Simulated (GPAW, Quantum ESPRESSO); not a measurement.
**Zn (Zinc, P6_3/mmc): the Zn K absorption edge**

Aim: the Zn K edge of Zn (Zinc, P6_3/mmc) by two routes, a Lanczos recursion (XSpectra) and a sum over empty bands (GPAW), to see which features are robust.

Program: Quantum ESPRESSO 7.5. Level of theory: core-hole supercells, plane-wave PAW PBE (first program; GPAW 26.7.0 follows as the second). Results are calculated unless marked as measured.

An experiment to compare with: “High-accuracy transmission and fluorescence XAFS of zinc at 10 K, 50 K, 100 K and 150 K using the hybrid technique” (2023, pmc:9814049). X-ray absorption fine structure of zinc metal foils was measured at the Zn K-edge between 10 K and 150 K, simultaneously in transmission and fluorescence, with detailed correction of systematic errors. Interatomic distances, axial ratios and Debye-Waller factors were extracted from the spectra and compared with diffraction results. It reports Zn K-edge features by XANES on zinc metal, earlier measurement; the values are set beside the results at the end.

The database entry behind the starting cell differs from later determinations by our own check (about 0.3 % long), so it need not match the best structure at ambient conditions.

## (1) The structure

Symmetry: P6_3/mmc, No. 194, hexagonal system. The conventional cell has a = 2.670 Å, b = 2.670 Å, c = 4.966 Å, α = 90.00°, β = 90.00°, γ = 120.00°. Nearest to Zn lie 12 Zn at 2.67 to 2.92 Å.

## (2) The field without a hole (Quantum ESPRESSO)

A plain self-consistent run shows whether there is a gap, which decides the set-up of the core-hole run.

Input file scf.in:

```
&control
   calculation='scf', prefix='x', pseudo_dir='../pp', outdir='tmp', tprnfor=.true.
/
&system
   ibrav=0, nat=2, ntyp=2, nbnd=16
   ecutwfc=62, ecutrho=400
   occupations='smearing', smearing='mv', degauss=0.015
/
&electrons
   conv_thr=2.0e-08, electron_maxstep=120
   mixing_beta=0.5
/
ATOMIC_SPECIES
Zn3 1.0 Zn.pbe-dn-kjpaw.UPF
Zn 1.0 Zn.pbe-dn-kjpaw.UPF
CELL_PARAMETERS angstrom
  2.67000000 0.00000000 0.00000000
  -1.33500000 2.31228783 0.00000000
  0.00000000 0.00000000 4.96600000
ATOMIC_POSITIONS crystal
Zn3  0.66666667 0.33333333 0.75000000
Zn   0.33333333 0.66666667 0.25000000
K_POINTS automatic
11 11 6 0 0 0
```

Input file Zn.pbe-dn-kjpaw.ld1.in:

```
&input
   title='Zn', zed=30., rel=1, iswitch=3, dft='PBE',
   config='[Ar] 4s2 4p0.3 3d9.7'
/
&inputp
   file_pseudopw='Zn.pbe-dn-kjpaw.UPF', author='',
   lpaw=.true.,
   pseudotype=3,
   lloc=-1,
   rcloc=1.9,
   which_augfun='PSQ',
   rmatch_augfun_nc=.true.,
   nlcc=.true.,
   new_core_ps=.true.,
   rcore=1.0,
   tm=.true.,
   lgipaw_reconstruction=.true., use_paw_as_gipaw=.true.
/
6
4S  1  0  2.00  0.00  1.20  2.20  0.0
4S  1  0  0.00  6.10  1.20  2.20  0.0
4P  2  1  0.30  0.00  1.20  2.20  0.0
4P  2  1  0.00  6.30  1.20  2.20  0.0
3D  3  2  9.70  0.00  1.20  1.70  0.0
3D  3  2  0.00 -0.80  1.20  1.70  0.0
```

Command:

```console
> OMP_NUM_THREADS=1 mpirun --oversubscribe --bind-to none -np 4 pw.x -nk 4 -in scf.in > scf.out
```

The program printed:

```text
     [... banner and references ...]
using ibrav=0 with symmetry is DISCOURAGED, use correct ibrav instead

     G-vector sticks info
     --------------------

     Using Slab Decomposition

     bravais-lattice index     =            0
     lattice parameter (alat)  =       5.0456  a.u.
     unit-cell volume          =     206.8981 (a.u.)^3
     number of atoms/cell      =            2
     number of atomic types    =            2
     number of electrons       =        24.00
     number of Kohn-Sham states=           16
     kinetic-energy cutoff     =      62.0000  Ry
     charge density cutoff     =     400.0000  Ry
     scf convergence threshold =      2.0E-08
     mixing beta               =       0.5000
     number of iterations used =            8  plain     mixing
     Exchange-correlation= SLA  PW   PBX  PBC
                           (   1   4   3   4   0   0   0)

     celldm(1)=   5.045569  celldm(2)=   0.000000  celldm(3)=   0.000000
     celldm(4)=   0.000000  celldm(5)=   0.000000  celldm(6)=   0.000000

     crystal axes: (cart. coord. in units of alat)
               a(1) = (   1.000000   0.000000   0.000000 )
               a(2) = (  -0.500000   0.866025   0.000000 )
               a(3) = (   0.000000   0.000000   1.859925 )

     reciprocal axes: (cart. coord. in units 2 pi/alat)
               b(1) = (  1.000000  0.577350 -0.000000 )
               b(2) = (  0.000000  1.154701  0.000000 )
               b(3) = (  0.000000 -0.000000  0.537656 )

     PseudoPot. #1 for Zn:     Pseudo is Projector augmented-wave + core cor, Zval = 12.0

     PseudoPot. #2 for Zn:     Pseudo is Projector augmented-wave + core cor, Zval = 12.0

     atomic species   valence    mass     pseudopotential
     Zn3              12.00     1.00000     Zn( 1.00)
     Zn               12.00     1.00000     Zn( 1.00)

     12 Sym. Ops. (no inversion) found ( 6 have fractional translation)

   Cartesian axes

     site n.     atom                  positions (alat units)
         1        Zn3    tau(   1) = (   0.5000000   0.2886751   1.3949438  )
         2        Zn     tau(   2) = (  -0.0000000   0.5773503   0.4649813  )

     number of k points=    64  Marzari-Vanderbilt smearing, width (Ry)=  0.0150
                       cart. coord. in units 2pi/alat
        k(    1) = (   0.0000000   0.0000000   0.0000000), wk =   0.0027548
        k(    2) = (   0.0000000   0.0000000   0.0896093), wk =   0.0055096
        k(    3) = (   0.0000000   0.0000000   0.1792187), wk =   0.0055096
        k(    4) = (   0.0000000   0.0000000  -0.2688280), wk =   0.0027548
        k(    5) = (   0.0000000   0.1049728   0.0000000), wk =   0.0165289
[...]
k(   62) = (   0.2727273   0.5773503   0.0896093), wk =   0.0330579
        k(   63) = (   0.2727273   0.5773503   0.1792187), wk =   0.0330579
        k(   64) = (   0.2727273   0.5773503  -0.2688280), wk =   0.0165289

     Dense  grid:    27797 G-vectors     FFT dimensions: (  36,  36,  60)

     Smooth grid:    13703 G-vectors     FFT dimensions: (  25,  25,  48)

     Initial potential from superposition of free atoms

     starting charge      23.9926, renormalised to      24.0000
     Starting wfcs are   18 randomized atomic wfcs
     Checking if some PAW data can be deallocated...

     per-process dynamical memory:    45.8 Mb

     Self-consistent Calculation

     iteration #  1     ecut=    62.00 Ry     beta= 0.50
     Davidson diagonalization with overlap
     ethr =  1.00E-02,  avg # of iterations =  3.2

     Threshold (ethr) on eigenvalues was too large:
     Diagonalizing with lowered threshold

     Davidson diagonalization with overlap
     ethr =  2.32E-05,  avg # of iterations =  6.3

     total energy              =    -487.44480356 Ry
     estimated scf accuracy    <       0.00522565 Ry

     iteration #  2     ecut=    62.00 Ry     beta= 0.50
     Davidson diagonalization with overlap
     ethr =  2.18E-05,  avg # of iterations =  2.0

     total energy              =    -487.44555689 Ry
     estimated scf accuracy    <       0.00148981 Ry

     iteration #  3     ecut=    62.00 Ry     beta= 0.50
     Davidson diagonalization with overlap
     ethr =  6.21E-06,  avg # of iterations =  1.6

     total energy              =    -487.44579121 Ry
     estimated scf accuracy    <       0.00029225 Ry

     iteration #  4     ecut=    62.00 Ry     beta= 0.50
     Davidson diagonalization with overlap
     ethr =  1.22E-06,  avg # of iterations =  2.0

     total energy              =    -487.44581739 Ry
     estimated scf accuracy    <       0.00000456 Ry

     iteration #  5     ecut=    62.00 Ry     beta= 0.50
     Davidson diagonalization with overlap
     ethr =  1.90E-08,  avg # of iterations =  4.2

     total energy              =    -487.44582003 Ry
     estimated scf accuracy    <       0.00000079 Ry

     iteration #  6     ecut=    62.00 Ry     beta= 0.50
     Davidson diagonalization with overlap
     ethr =  3.30E-09,  avg # of iterations =  2.0

     total energy              =    -487.44582017 Ry
     estimated scf accuracy    <       0.00000023 Ry

     iteration #  7     ecut=    62.00 Ry     beta= 0.50
     Davidson diagonalization with overlap
     ethr =  9.60E-10,  avg # of iterations =  1.9

     End of self-consistent calculation

          k = 0.0000 0.0000 0.0000 (  1727 PWs)   bands (ev):

     0.6254   2.4504   3.1526   3.3881   3.3881   3.4374   3.4374   3.7614
     3.7614   3.9660   3.9660   7.3644   7.9240  24.4116  28.2694  28.2696

          k = 0.0000 0.0000 0.0896 (  1709 PWs)   bands (ev):

     0.7913   2.4300   3.1567   3.3863   3.3863   3.4302   3.4302   3.7803
     3.7803   3.9565   3.9565   5.6987   9.9572  22.0251  28.4343  28.4344

          k = 0.0000 0.0000 0.1792 (  1710 PWs)   bands (ev):

     1.2626   2.3111   3.1986   3.3861   3.3861   3.4127   3.4127   3.8270
[...]
k = 0.0000 0.0000-0.2688 (  1704 PWs)   bands (ev):

[...]
k = 0.0000 0.1050 0.0000 (  1713 PWs)   bands (ev):

[...]
k = 0.0000 0.1050 0.0896 (  1712 PWs)   bands (ev):

[...]
k = 0.0000 0.1050-0.2688 (  1710 PWs)   bands (ev):

[...]
k = 0.0000 0.2099-0.2688 (  1722 PWs)   bands (ev):

[...]
k = 0.0000 0.3149-0.2688 (  1698 PWs)   bands (ev):

[...]
k = 0.0000 0.4199-0.2688 (  1712 PWs)   bands (ev):

[...]
k = 0.1818 0.5249-0.2688 (  1706 PWs)   bands (ev):

[...]
k = 0.2727 0.4724-0.2688 (  1712 PWs)   bands (ev):

[...]
k = 0.2727 0.5774 0.0000 (  1680 PWs)   bands (ev):

[...]
k = 0.2727 0.5774 0.0896 (  1691 PWs)   bands (ev):

[...]
k = 0.2727 0.5774 0.1792 (  1701 PWs)   bands (ev):

[...]
3.9187   3.9668  10.8220  10.8482  12.8915  13.1173  13.7149  15.6030

          k = 0.2727 0.5774-0.2688 (  1698 PWs)   bands (ev):

     3.0788   3.0789   3.2159   3.2159   3.4253   3.4253   3.6466   3.6466
     3.9621   3.9621  11.2753  11.2753  12.2783  12.2784  14.4731  14.4732

     the Fermi energy is    10.8589 ev

!    total energy              =    -487.44582019 Ry
     total all-electron energy =     -7184.239856 Ry
     estimated scf accuracy    <       0.00000001 Ry
     smearing contrib. (-TS)   =       0.00001544 Ry
     internal energy E=F+TS    =    -487.44583563 Ry

     The total energy is F=E-TS. E is the sum of the following terms:
     one-electron contribution =    -117.27479097 Ry
     hartree contribution      =      91.76894594 Ry
     xc contribution           =     -94.35667653 Ry
     ewald contribution        =    -176.71261577 Ry
     one-center paw contrib.   =    -190.87069831 Ry

     convergence has been achieved in   7 iterations

     Forces acting on atoms (cartesian axes, Ry/au):

     atom    1 type  1   force =     0.00000000    0.00000000    0.00000000
     atom    2 type  2   force =     0.00000000    0.00000000    0.00000000

     Total force =     0.000000     Total SCF correction =     0.000000

     XML data file, charge density, pseudopotentials, collected wavefunctions

=------------------------------------------------------------------------------=
   JOB DONE.
=------------------------------------------------------------------------------=
```

It took 5.8 s on 4 MPI ranks of Arm Neoverse V2, shared host; peak memory 0.09 GiB.

Absorbing atoms carry a label of their own (element plus a letter or digit), as the spectrum program needs them as separate species.

The mesh shows no gap, so the system is treated as a metal and the core electron is put at the Fermi level (neutral cell).

## (3) Spectrum without a core hole, Zn atom 1 (Quantum ESPRESSO)

Without a hole the spectrum is the empty density of states of the right symmetry on the absorber, weighted by matrix elements. It needs only the small cell and serves as the baseline.

The absorber has 6 Zn at 2.67 Å and 6 Zn at 2.92 Å (anticuboctahedral, as in hcp, site symmetry -6m2).

Input file xspectra.in:

```
&input_xspectra
   calculation='xanes_dipole', edge='K'
   prefix='x', outdir='tmp', xiabs=1, xe0=10.8589
   xonly_plot=.false., x_save_file='xanes.sav'
   xniter=3000, xcheck_conv=20, xerror=0.005
   xcoordcrys=.false., xepsilon(1)=1, xepsilon(2)=0, xepsilon(3)=0
/
&plot
   xnepoint=199, xemin=-10, xemax=45, terminator=.true., cut_occ_states=.true.
   xgamma=0.83
/
&pseudos
   filecore='../Zn.wfc'
/
&cut_occ
   cut_desmooth=0.1, cut_stepl=0.05, cut_stepu=0.05, cut_ierror=1e-5
/
10 10 5 0 0 0
```

Command:

```console
> OMP_NUM_THREADS=1 mpirun --oversubscribe --bind-to none -np 4 xspectra.x -nk 4 -in xspectra.in > xspectra.out
```

The program printed:

```text
     [... banner and references ...]
Reading input_file

     calculation: xanes_dipole

     xepsilon  [cartesian coordinates]:   1.000000   0.000000   0.000000

     xonly_plot: FALSE
        => complete calculation: Lanczos + spectrum plot

     filecore (core-wavefunction file): ../Zn.wfc

     main plot parameters:
        cut_occ_states: TRUE
        gamma_mode:  constant
        -> using xgamma [eV]:  0.83
        xemin [eV]: -10.00
        xemax [eV]:  45.00
        xnepoint:  199
        xe0 [eV]:  10.858900 (energy zero read in input file)

[...]
Results of STEP 1 successfully written in x_save_file
     x_save_file name:
     ->  xanes.sav
     x_save_file version:  2

     ... End STEP 1 ...

     ... Begin STEP 2 ...

     The spectrum is calculated using the following parameters:
        xe0 [eV]:   10.8589
        the occupied states are elimintate from the spectrum
        xemin [eV]: -10.00
        xemax [eV]:  45.00
        xnepoint:  199
        constant broadening parameter [eV]:    0.830
        Core level energy [eV]:  -9659.
         (from electron binding energy of neutral atoms in X-ray data booklet)

     Cross-section successfully written in xanes.dat

     ... End STEP 2 ...

                                END JOB XSpectra
```

The job ended after 35 s (4 MPI ranks; peak memory 0.08 GiB).

The Zn K spectrum, Zn atom 1, no core hole (energy from the energy zero of the input (xe0, at the border of filled and empty states); intensity scaled to a mean of 1 over the first 20 eV; the points at xe0, where the cut of filled states can leave a spike, are interpolated; polarised curves are means over the symmetry-equivalent atoms):

```tsv
E (eV)	isotropic	ε ⊥ c	ε ∥ c
-2.00	0.08	0.07	0.09
-1.25	0.10	0.10	0.11
-0.50	0.16	0.15	0.18
0.25	0.26	0.24	0.30
1.00	0.39	0.36	0.44
1.75	0.48	0.46	0.52
2.50	0.56	0.52	0.63
3.25	0.64	0.57	0.78
4.00	0.67	0.62	0.77
4.75	0.75	0.72	0.82
5.50	0.78	0.76	0.81
6.25	0.82	0.78	0.90
7.00	0.94	0.87	1.07
7.75	1.02	0.95	1.15
8.50	1.15	1.09	1.25
9.25	1.21	1.17	1.30
10.00	1.35	1.27	1.50
10.75	1.43	1.35	1.58
11.50	1.39	1.34	1.49
12.25	1.28	1.29	1.26
13.00	1.18	1.25	1.03
13.75	1.16	1.24	0.98
14.50	1.11	1.17	0.99
15.25	1.10	1.17	0.97
16.00	1.12	1.18	1.01
16.75	1.13	1.18	1.01
17.50	1.25	1.34	1.07
18.25	1.26	1.36	1.07
19.00	1.22	1.33	1.00
19.75	1.14	1.22	0.99
20.50	1.06	1.08	1.02
21.25	1.02	1.01	1.03
22.00	1.06	1.07	1.05
22.75	1.05	1.07	1.02
23.50	1.00	0.98	1.02
24.25	0.98	0.94	1.06
25.00	0.97	0.94	1.04
25.75	1.01	1.00	1.05
26.50	1.06	1.05	1.08
27.25	1.09	1.10	1.07
28.00	1.09	1.08	1.13
28.75	1.10	1.07	1.17
29.50	1.11	1.07	1.19
30.25	1.11	1.07	1.18
31.00	1.14	1.12	1.20
31.75	1.21	1.14	1.35
```

Main maxima below 30 eV (height): 10.8 eV (1.43), 15.8 eV (1.13), 17.8 eV (1.27) and 22.2 eV (1.07). A K edge sees empty p states on the absorber.

## (4) Reference energy of the supercell (Quantum ESPRESSO)

The photon energy needs a difference of total energies, so the cell and mesh of the coming hole run are first run without a hole.

Input file scf.in:

```
&control
   calculation='scf', prefix='x', pseudo_dir='../pp', outdir='tmp', tprnfor=.true.
/
&system
   ibrav=0, nat=14, ntyp=1, nbnd=104
   ecutwfc=62, ecutrho=400
   occupations='smearing', smearing='mv', degauss=0.015
/
&electrons
   conv_thr=1.4e-07, electron_maxstep=120
   mixing_beta=0.5
/
ATOMIC_SPECIES
Zn 1.0 Zn.pbe-dn-kjpaw.UPF
CELL_PARAMETERS angstrom
  2.67000000 0.00000000 -4.96600000
  -4.00500000 -2.31228783 -4.96600000
  1.33500000 6.93686348 0.00000000
ATOMIC_POSITIONS crystal
Zn   0.76190476 0.48809524 0.94047619
Zn   0.33333333 0.91666667 0.08333333
Zn   0.90476190 0.34523810 0.22619048
Zn   0.04761905 0.20238095 0.51190476
Zn   0.47619048 0.77380952 0.36904762
Zn   0.19047619 0.05952381 0.79761905
Zn   0.61904762 0.63095238 0.65476190
Zn   0.80952381 0.94047619 0.20238095
Zn   0.38095238 0.36904762 0.34523810
Zn   0.95238095 0.79761905 0.48809524
Zn   0.09523810 0.65476190 0.77380952
Zn   0.52380952 0.22619048 0.63095238
Zn   0.23809524 0.51190476 0.05952381
Zn   0.66666667 0.08333333 0.91666667
K_POINTS automatic
5 5 4 0 0 0
```

Command:

```console
> OMP_NUM_THREADS=1 mpirun --oversubscribe --bind-to none -np 4 pw.x -nk 4 -in scf.in > scf.out
```

The program printed:

```text
     [... banner and references ...]
[banner, memory and clock lines left out]
Found identity + ( -0.4286  0.4286  0.1429) symmetry
     This is a supercell, fractional translations are disabled
     using ibrav=0 with symmetry is DISCOURAGED, use correct ibrav instead

     G-vector sticks info

     bravais-lattice index     =            0
     lattice parameter (alat)  =      10.6548  a.u.
     unit-cell volume          =    1448.2866 (a.u.)^3
[...]
atom    3 type  1   force =    -0.00008956   -0.00011452   -0.00006159
[...]
atom   13 type  1   force =     0.00004107    0.00015241    0.00005496
     atom   14 type  1   force =     0.00006970    0.00013549    0.00004584

     Total force =     0.000629     Total SCF correction =     0.000205
     SCF correction compared to forces is large: reduce conv_thr to get better values

     XML data file, charge density, pseudopotentials, collected wavefunctions
[key lines of the parts left out:]
!    total energy              =   -3412.12639787 Ry
the Fermi energy is    11.0028 ev
convergence has been achieved in   8 iterations
```

The job ended after 7.3 min (4 MPI ranks; peak memory 0.6 GiB; 29 min of CPU time).

Reference energy: -684226.017 eV with the cores included.

(Continued in part 2 of 4.)

[Banner, clock and machine lines of the logs are left out without a mark of their own.]

[Logs are printed without paths, hosts, clocks, repeated set-up lines and the standing remarks that a program may print on its own settings, such as how far it seeks lower states.]

[Hosts, paths, dates, database ids (printed as entryN), source tags and the programs' standing remarks are cut or masked in the printed files.]

[Lists of maxima count a maximum above −3 eV only where it reaches 4 % of the highest in the window and stands out from its surroundings by 2 % of it (1.5 % where it reaches 55 %); shoulders and weaker maxima are passed over, and of the rest the first, up to two pre-edge ones and the few strongest are named.]
